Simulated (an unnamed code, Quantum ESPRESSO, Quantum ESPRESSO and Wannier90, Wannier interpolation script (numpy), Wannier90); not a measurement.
**Spin Hall response of SnSb**

Aim: the intrinsic spin Hall conductivity of SnSb and its change with filling.

Main program and level: Quantum ESPRESSO and Wannier90; PBE, plane waves, spinors with spin–orbit coupling; Wannier interpolation.

## Step 1: Set-up

Symmetry: P4/mmm, No. 123, tetragonal system. Conventional cell: a = 3.100 Å, b = 3.100 Å, c = 6.062 Å, α = 90.00°, β = 90.00°, γ = 90.00°. Nearest to Sn lie 2 Sb at 3.03 Å and 4 Sn at 3.10 Å. Nearest to Sb lie 2 Sn at 3.03 Å and 4 Sb at 3.10 Å. Farther neighbours are not listed.

The cell is taken from the Materials Project. The cell comes from a database of computed structures and need not be a phase that has been made.

## Step 2: The state with spin–orbit coupling

Without spin–orbit coupling the spin Hall conductivity of a non-magnetic crystal vanishes, so the run uses two-component states. It also sets the energy scale for the windows of the Wannier step.

scf.in reads:

```
&control
  calculation = 'scf', prefix = 'w', outdir = './tmp', pseudo_dir = './pseudo'
/
&system
  ibrav = 0, nat = 2, ntyp = 2
  ecutwfc = 68
  occupations = 'smearing', smearing = 'fd', degauss = 0.003675
  nbnd = 39
  noncolin = .true., lspinorb = .true.
/
&electrons
  conv_thr = 1e-09, mixing_beta = 0.4, mixing_mode = 'plain', electron_maxstep = 100
/
CELL_PARAMETERS angstrom
 3.09984644 0.00000000 0.00000000
 0.00000000 3.09984644 0.00000000
 0.00000000 0.00000000 6.06215699
ATOMIC_SPECIES
 Sn 1.0 Sn.upf
 Sb 1.0 Sb.upf
ATOMIC_POSITIONS crystal
 Sn 0.00000000 0.00000000 0.00000000
 Sb 0.00000000 0.00000000 0.50000000
K_POINTS automatic
 7 7 4 0 0 0
```

On the command line:

```sh
> OMP_NUM_THREADS=1 mpirun -n 2 pw.x -nk 2 -in scf.in > scf.out
```

The program printed:

```text
[excerpt: banner, timings and solver notes left out]
Program PWSCF v.7.5 starts
     bravais-lattice index     =            0
     lattice parameter (alat)  =       5.8579  a.u.
     unit-cell volume          =     393.1010 (a.u.)^3
     number of atoms/cell      =            2
     number of atomic types    =            2
     number of electrons       =        29.00
     number of Kohn-Sham states=           39
     kinetic-energy cutoff     =      68.0000  Ry
     charge density cutoff     =     272.0000  Ry
     scf convergence threshold =      1.0E-09
     mixing beta               =       0.4000
     number of iterations used =            8  plain     mixing
     Exchange-correlation= PBE
                           (   1   4   3   4   0   0   0)
     Non magnetic calculation with spin-orbit
     celldm(1)=   5.857861  celldm(2)=   0.000000  celldm(3)=   0.000000
     celldm(4)=   0.000000  celldm(5)=   0.000000  celldm(6)=   0.000000
     crystal axes: (cart. coord. in units of alat)
               a(1) = (   1.000000   0.000000   0.000000 )
               a(2) = (   0.000000   1.000000   0.000000 )
               a(3) = (   0.000000   0.000000   1.955631 )
     reciprocal axes: (cart. coord. in units 2 pi/alat)
               b(1) = (  1.000000  0.000000  0.000000 )
               b(2) = (  0.000000  1.000000  0.000000 )
               b(3) = (  0.000000  0.000000  0.511344 )
     PseudoPot. # 1 for Sn read from file:
     ./pseudo/Sn.upf
     Pseudo is Norm-conserving + core correction, Zval = 14.0
     Generated using ONCVPSP code by D. R. Hamann
     PseudoPot. # 2 for Sb read from file:
     ./pseudo/Sb.upf
     Pseudo is Norm-conserving + core correction, Zval = 15.0
     Generated using ONCVPSP code by D. R. Hamann
     atomic species   valence    mass     pseudopotential
     Sn               14.00     1.00000     Sn( 1.00)
     Sb               15.00     1.00000     Sb( 1.00)
     16 Sym. Ops., with inversion, found
   Cartesian axes
     site n.     atom                  positions (alat units)
         1        Sn     tau(   1) = (   0.0000000   0.0000000   0.0000000  )
         2        Sb     tau(   2) = (   0.0000000   0.0000000   0.9778157  )
     number of k points=    30  Fermi-Dirac smearing, width (Ry)=  0.0037
                       cart. coord. in units 2pi/alat
        k(    1) = (   0.0000000   0.0000000   0.0000000), wk =   0.0051020
        k(    2) = (   0.0000000   0.0000000   0.1278360), wk =   0.0102041
[... cut ...]
   -18.0558 -18.0558 -11.7007 -11.7007 -11.6808 -11.6808 -10.6956 -10.6956
   -10.6526 -10.6526 -10.5900 -10.5900   2.2977   2.2977   4.2638   4.2638
     7.0651   7.0651   8.3004   8.3004  10.4414  10.4414  11.5874  11.5874
    13.0192  13.0192  13.2644  13.2644  16.0490  16.0490  16.8045
          k = 0.4286 0.4286 0.0000 (  3717 PWs)   bands (ev):
   -19.3266 -19.3266 -19.3202 -19.3202 -18.1217 -18.1217 -18.0742 -18.0742
   -18.0385 -18.0385 -11.6944 -11.6944 -11.6804 -11.6804 -10.7153 -10.7153
   -10.6348 -10.6348 -10.5504 -10.5504   3.1416   3.1416   7.1886   7.1886
     7.2960   7.2960   7.7533   7.7533   8.9838   8.9838  10.1254  10.1254
    10.8121  10.8121  13.4278  13.4278  15.3699  15.3699  15.8049
          k = 0.4286 0.4286 0.1278 (  3712 PWs)   bands (ev):
   -19.3262 -19.3262 -19.3202 -19.3202 -18.1215 -18.1215 -18.0736 -18.0736
   -18.0384 -18.0384 -11.6953 -11.6953 -11.6805 -11.6805 -10.7156 -10.7156
   -10.6359 -10.6359 -10.5505 -10.5505   3.2758   3.2758   6.2222   6.2222
     7.4644   7.4644   7.9245   7.9245   9.4997   9.4997   9.9598   9.9598
    11.1929  11.1929  13.6308  13.6308  15.4382  15.4382  16.5718
          k = 0.4286 0.4286-0.2557 (  3700 PWs)   bands (ev):
   -19.3256 -19.3256 -19.3200 -19.3200 -18.1213 -18.1213 -18.0728 -18.0728
   -18.0383 -18.0383 -11.6962 -11.6962 -11.6806 -11.6806 -10.7159 -10.7159
   -10.6370 -10.6370 -10.5506 -10.5506   3.4503   3.4503   5.5812   5.5812
     7.7073   7.7073   8.1837   8.1837   9.1028   9.1028   9.5463   9.5463
    13.5379  13.5380  14.0057  14.0058  14.3399  14.3400  14.7082
     the Fermi energy is    10.3433 ev
!    total energy              =    -339.37906156 Ry
     estimated scf accuracy    <          5.4E-11 Ry
     smearing contrib. (-TS)   =      -0.00063358 Ry
     internal energy E=F+TS    =    -339.37842797 Ry
     The total energy is F=E-TS. E is the sum of the following terms:
     one-electron contribution =    -124.01962226 Ry
     hartree contribution      =      79.37279841 Ry
     xc contribution           =     -89.49324836 Ry
     ewald contribution        =    -205.23835576 Ry
     convergence has been achieved in   9 iterations
     XML data file, charge density, pseudopotentials, collected wavefunctions
     Called by init_run:
     Called by electrons:
     Called by c_bands:
     Called by *egterg:
     Called by h_psi:
                                        0.00s GPU  (     652 calls)
     General routines
     Parallel routines
=------------------------------------------------------------------------------=
   JOB DONE.
=------------------------------------------------------------------------------=
=------------------------------------------------------------------------------=
   JOB DONE.
=------------------------------------------------------------------------------=
```

The job ended after 47 s (2 MPI ranks of Arm Neoverse V2, shared host).

Read from the output:

```yaml
fermi_energy: 10.34 eV
```

The run, held to time reversal, converged; its Fermi energy lies at 10.34 eV on this program's zero.

## Step 3: Reference path

A path that lies mostly off the mesh serves as the test of the interpolation.

bands.in reads:

```
&control
  calculation = 'bands', prefix = 'w', outdir = './tmp', pseudo_dir = './pseudo', verbosity = 'low'
/
&system
  ibrav = 0, nat = 2, ntyp = 2
  ecutwfc = 68
  occupations = 'smearing', smearing = 'fd', degauss = 0.003675
  nbnd = 39
  noncolin = .true., lspinorb = .true.
/
&electrons
  conv_thr = 1e-09, mixing_beta = 0.4, mixing_mode = 'plain', electron_maxstep = 100, diago_full_acc = .true.
/
CELL_PARAMETERS angstrom
 3.09984644 0.00000000 0.00000000
 0.00000000 3.09984644 0.00000000
 0.00000000 0.00000000 6.06215699
ATOMIC_SPECIES
 Sn 1.0 Sn.upf
 Sb 1.0 Sb.upf
ATOMIC_POSITIONS crystal
 Sn 0.00000000 0.00000000 0.00000000
 Sb 0.00000000 0.00000000 0.50000000
K_POINTS crystal_b
6
 0.00000000 0.00000000 0.00000000 10
 0.00000000 0.50000000 0.00000000 10
 0.50000000 0.50000000 0.00000000 10
 0.00000000 0.00000000 0.00000000 10
 0.00000000 0.00000000 0.50000000 10
 0.00000000 0.50000000 0.50000000 10
```

On the command line:

```sh
> OMP_NUM_THREADS=1 mpirun -n 2 pw.x -nk 2 -in bands.in > bands.out
```

The program printed:

```text
[excerpt: banner, timings and solver notes left out]
[banner, memory and clock lines left out]
     bravais-lattice index     =            0
     lattice parameter (alat)  =       5.8579  a.u.
     unit-cell volume          =     393.1010 (a.u.)^3
     number of atoms/cell      =            2
     number of atomic types    =            2
     number of electrons       =        29.00
     number of Kohn-Sham states=           39
     kinetic-energy cutoff     =      68.0000  Ry
     charge density cutoff     =     272.0000  Ry
     Exchange-correlation= PBE
[...]
16.2754  16.2754  16.4166  16.4166  16.6602  16.6602  18.7237
          k = 0.0000 0.5000 0.2557 (  3732 PWs)   bands (ev):
   -19.3524 -19.3524 -19.3170 -19.3170 -18.1331 -18.1331 -18.0879 -18.0879
   -18.0538 -18.0538 -11.7352 -11.7352 -11.6751 -11.6751 -10.7286 -10.7286
   -10.6509 -10.6509 -10.5901 -10.5901   1.3727   1.3727   3.3632   3.3632
     5.6329   5.6329   6.6699   6.6699  11.3841  11.3841  12.1526  12.1526
    16.1158  16.1158  16.3346  16.3346  16.6205  16.6205  18.8249
     XML data file, pseudopotentials, collected wavefunctions
                                        0.00s GPU  (    1171 calls)
                                        0.00s GPU  (    1171 calls)
```

It took 59 s on 2 MPI ranks; 2 min of CPU time.

## Step 4: States on the Wannier mesh

This interface needs every point of a uniform mesh, without symmetry, and many empty states for the outer window.

nscf.in reads:

```
&control
  calculation = 'nscf', prefix = 'w', outdir = './tmp', pseudo_dir = './pseudo', verbosity = 'low'
/
&system
  ibrav = 0, nat = 2, ntyp = 2
  ecutwfc = 68
  occupations = 'smearing', smearing = 'fd', degauss = 0.003675
  nbnd = 46
  noncolin = .true., lspinorb = .true.
  nosym = .true., noinv = .true.
/
&electrons
  conv_thr = 1e-09, mixing_beta = 0.4, mixing_mode = 'plain', electron_maxstep = 100, diago_full_acc = .true.
/
CELL_PARAMETERS angstrom
 3.09984644 0.00000000 0.00000000
 0.00000000 3.09984644 0.00000000
 0.00000000 0.00000000 6.06215699
ATOMIC_SPECIES
 Sn 1.0 Sn.upf
 Sb 1.0 Sb.upf
ATOMIC_POSITIONS crystal
 Sn 0.00000000 0.00000000 0.00000000
 Sb 0.00000000 0.00000000 0.50000000
K_POINTS crystal
75
 0.0000000000 0.0000000000 0.0000000000 0.01333333
 0.0000000000 0.0000000000 0.3333333333 0.01333333
 0.0000000000 0.0000000000 0.6666666667 0.01333333
 ... (the rest of the uniform mesh)
```

On the command line:

```sh
> OMP_NUM_THREADS=1 mpirun -n 2 pw.x -nk 2 -in nscf.in > nscf.out
```

The program printed:

```text
[excerpt: banner, timings and solver notes left out]
[banner, memory and clock lines left out]
     bravais-lattice index     =            0
     lattice parameter (alat)  =       5.8579  a.u.
     unit-cell volume          =     393.1010 (a.u.)^3
     number of atoms/cell      =            2
     number of atomic types    =            2
     number of electrons       =        29.00
     number of Kohn-Sham states=           46
     kinetic-energy cutoff     =      68.0000  Ry
     charge density cutoff     =     272.0000  Ry
[...]
-18.0794 -18.0794 -11.7154 -11.7154 -11.7013 -11.7013 -10.6975 -10.6975
   -10.6759 -10.6759 -10.6293 -10.6293  -0.0718  -0.0718   2.0732   2.0732
     8.4999   8.4999  10.5551  10.5551  11.1411  11.1411  12.4704  12.4704
    12.7416  12.7416  13.3914  13.3914  19.2258  19.2258  19.8182  19.8182
    21.4939  21.4939  22.8807  22.8807  23.2734  23.2734
     the Fermi energy is    10.2424 ev
     (compare with:    10.3433 eV, computed in scf)
     XML data file, pseudopotentials, collected wavefunctions
                                        0.00s GPU  (    2092 calls)
                                        0.00s GPU  (    2092 calls)
```

Run time: 2.4 min. Hardware: 2 MPI ranks; 4.7 min of CPU time.

## Step 5: The interface to Wannier90

Overlaps between neighbouring points give spreads and the position operator; the spin matrices serve the spin current.

pw2wan.in reads:

```
&inputpp
  outdir = './tmp', prefix = 'w', seedname = 'w'
  write_mmn = .true., write_amn = .true., write_spn = .true., spn_formatted = .true.
/
```

On the command line:

```sh
> OMP_NUM_THREADS=1 mpirun -n 2 pw2wannier90.x -in pw2wan.in > pw2wannier90.out
```

The program printed:

```text
[excerpt: banner, timings and solver notes left out]
[banner, memory and clock lines left out]
     Reading nscf_save data
     ./tmp/w.save/
     IMPORTANT: XC functional enforced from input :
     Exchange-correlation= PBE
                           (   1   4   3   4   0   0   0)
     Any further DFT definition will be discarded
     Please, verify this is what you really want
     Reading collected, re-writing distributed wavefunctions
      Spin CASE ( non-collinear )
  Wannier mode is: standalone
  -----------------
  *** Reading nnkp
  -----------------
[...]
0.000000    0.000000    0.000000  1  1  1    1.000000
[... cut ...]
  *** Compute  A projections
  Number of local k points =       75
  AMN calculated
  ---------------
  *** Compute  M
  ---------------
  Number of local k points =       75
  MMN calculated
  ------------------
  *** Compute  Spin
  ------------------
  Number of local k points =       75
  SPIN calculated
  *** Orbital terms are not computed
  *** SHC terms are not computed
  ----------------
  *** Write bands
  ----------------
  *** Plot info is not printed
  *** Parity info is not printed
  ------------
  *** Stop pp
  ------------
     Internal routines:
     Internal routines:
```

Run time: 24 s. Hardware: 2 MPI ranks.

## Step 6: Wannier90

The subspace is chosen for smoothness across the zone with the frozen states kept; with no localisation steps the functions are the projections of the trial orbitals on that subspace.

w.win reads:

```
num_wann = 16
num_bands = 26
exclude_bands = 1-20
dis_win_max = 19.28
dis_froz_max = 13.29
dis_num_iter = 100
dis_conv_tol = 1e-7
dis_mix_ratio = 0.8
num_iter = 0
conv_tol = 1e-6
conv_window = 4
num_print_cycles = 50
guiding_centres = true
spinors = true
spn_formatted = true
write_u_matrices = true
begin projections
f=0.000000,0.000000,0.000000:s;p
f=0.000000,0.000000,0.500000:s;p
end projections
begin unit_cell_cart
ang
 3.09984644 0.00000000 0.00000000
 0.00000000 3.09984644 0.00000000
 0.00000000 0.00000000 6.06215699
end unit_cell_cart
begin atoms_frac
Sn 0.00000000 0.00000000 0.00000000
Sb 0.00000000 0.00000000 0.50000000
end atoms_frac
mp_grid = 5 5 3
begin kpoints
 0.0000000000 0.0000000000 0.0000000000
 0.0000000000 0.0000000000 0.3333333333
 0.0000000000 0.0000000000 0.6666666667
 ... (the rest of the uniform mesh)
end kpoints
```

On the command line:

```sh
> OMP_NUM_THREADS=1 mpirun -n 2 wannier90.x w > wannier90.out
```

The program printed:

```text
[excerpt: banners, tables of k-points and intermediate centres left out]
                                    SYSTEM
                                    ------
                              Lattice Vectors (Ang)
                    a_1     3.099846   0.000000   0.000000
                    a_2     0.000000   3.099846   0.000000
                    a_3     0.000000   0.000000   6.062157
                   Unit Cell Volume:      58.25156  (Ang^3)
                        Reciprocal-Space Vectors (Ang^-1)
                    b_1     2.026934   0.000000   0.000000
                    b_2     0.000000   2.026934   0.000000
                    b_3     0.000000   0.000000   1.036460
 *----------------------------------------------------------------------------*
 |   Site       Fractional Coordinate          Cartesian Coordinate (Ang)     |
 +----------------------------------------------------------------------------+
 | sn   1   0.00000   0.00000   0.00000   |    0.00000   0.00000   0.00000    |
 | sb   1   0.00000   0.00000   0.50000   |    0.00000   0.00000   3.03108    |
 *----------------------------------------------------------------------------*
                                ------------
                                K-POINT GRID
                                ------------
             Grid size =  5 x  5 x  3      Total points =   75
 *---------------------------------- MAIN ------------------------------------*
 |  Number of Wannier Functions               :                16             |
 |  Number of Objective Wannier Functions     :                16             |
 |  Number of input Bloch states              :                26             |
[... cut ...]
                   ------------------------------------------
 +---------------------------------------------------------------------+<-- DIS
 |  Iter     Omega_I(i-1)      Omega_I(i)      Delta (frac.)    Time   |<-- DIS
 +---------------------------------------------------------------------+<-- DIS
[... further iterations ...]
             <<<      Delta < 1.000E-07  over  3 iterations     >>>
             <<< Disentanglement convergence criteria satisfied >>>
        Final Omega_I    28.31521907 (Ang^2)
 +----------------------------------------------------------------------------+
 Writing checkpoint file w.chk... done
 *------------------------------- WANNIERISE ---------------------------------*
[... further iterations ...]
 | Iter  Delta Spread     RMS Gradient      Spread (Ang^2)  |<-- CONV
 +--------------------------------------------------------------------+<-- CONV
 Initial State
      0     0.444E+02     0.0000000000       44.4324156254  <-- CONV
 Final State
  WF centre and spread    1  ( -0.000000, -0.000000,  0.000000 )     1.79082244
  WF centre and spread    2  (  0.000000,  0.000000,  0.000000 )     1.79082245
  WF centre and spread    3  ( -0.000000,  0.000000,  0.000000 )     2.85436972
  WF centre and spread    4  ( -0.000000,  0.000000,  0.000000 )     2.85436970
  WF centre and spread    5  ( -0.000000, -0.103328, -0.000000 )     4.19116855
  WF centre and spread    6  (  0.000000, -0.103328,  0.000000 )     4.19116854
  WF centre and spread    7  (  0.103328,  0.000000,  0.000000 )     4.19116854
  WF centre and spread    8  ( -0.103328,  0.000000,  0.000000 )     4.19116854
  WF centre and spread    9  ( -0.000000,  0.000000,  3.031078 )     1.54342801
  WF centre and spread   10  (  0.000000, -0.000000,  3.031078 )     1.54342801
  WF centre and spread   11  ( -0.000000, -0.000000,  3.031078 )     2.51017393
  WF centre and spread   12  ( -0.000000,  0.000000,  3.031079 )     2.51017393
  WF centre and spread   13  ( -0.000000,  0.000000,  3.031078 )     2.56753832
  WF centre and spread   14  (  0.000000, -0.000000,  3.031078 )     2.56753832
  WF centre and spread   15  (  0.000000, -0.000000,  3.031078 )     2.56753832
  WF centre and spread   16  ( -0.000000, -0.000000,  3.031078 )     2.56753832
  Sum of centres and spreads ( -0.000000, -0.206656, 24.248628 )    44.43241561
         Spreads (Ang^2)       Omega I      =    28.315219067
        ================       Omega D      =     3.163974757
                               Omega OD     =    12.953221801
    Final Spread (Ang^2)       Omega Total  =    44.432415625
 Writing checkpoint file w.chk... done
 *---------------------------------------------------------------------------*
 |                               PLOTTING                                    |
 *---------------------------------------------------------------------------*
 All done: wannier90 exiting
```

Hardware: 2 MPI ranks.

Read from the output:

| Quantity | Value |
| --- | --- |
| gauge-invariant spread | 28.32 Å² |
| diagonal spread | 3.164 Å² |
| off-diagonal spread | 12.95 Å² |
| total spread | 44.43 Å² |

(Continued in part 2 of 2.)

[Logs and program files are shortened in this print: banners, set-up blocks, solver, clock and traceback lines can be left out without a mark of their own.]

[Logs are printed without paths, hosts, clocks, repeated set-up lines and the standing remarks that a program may print on its own settings, such as how far it seeks lower states.]

[Hosts, paths, dates, database ids (printed as entryN), source tags and the programs' standing remarks are cut or masked in the printed files.]

[Where a cell is said to come from a database of computed structures, the database is the Materials Project.]

[Lattice constants of own cells that a recipe calls measured were typed without a cited source.]
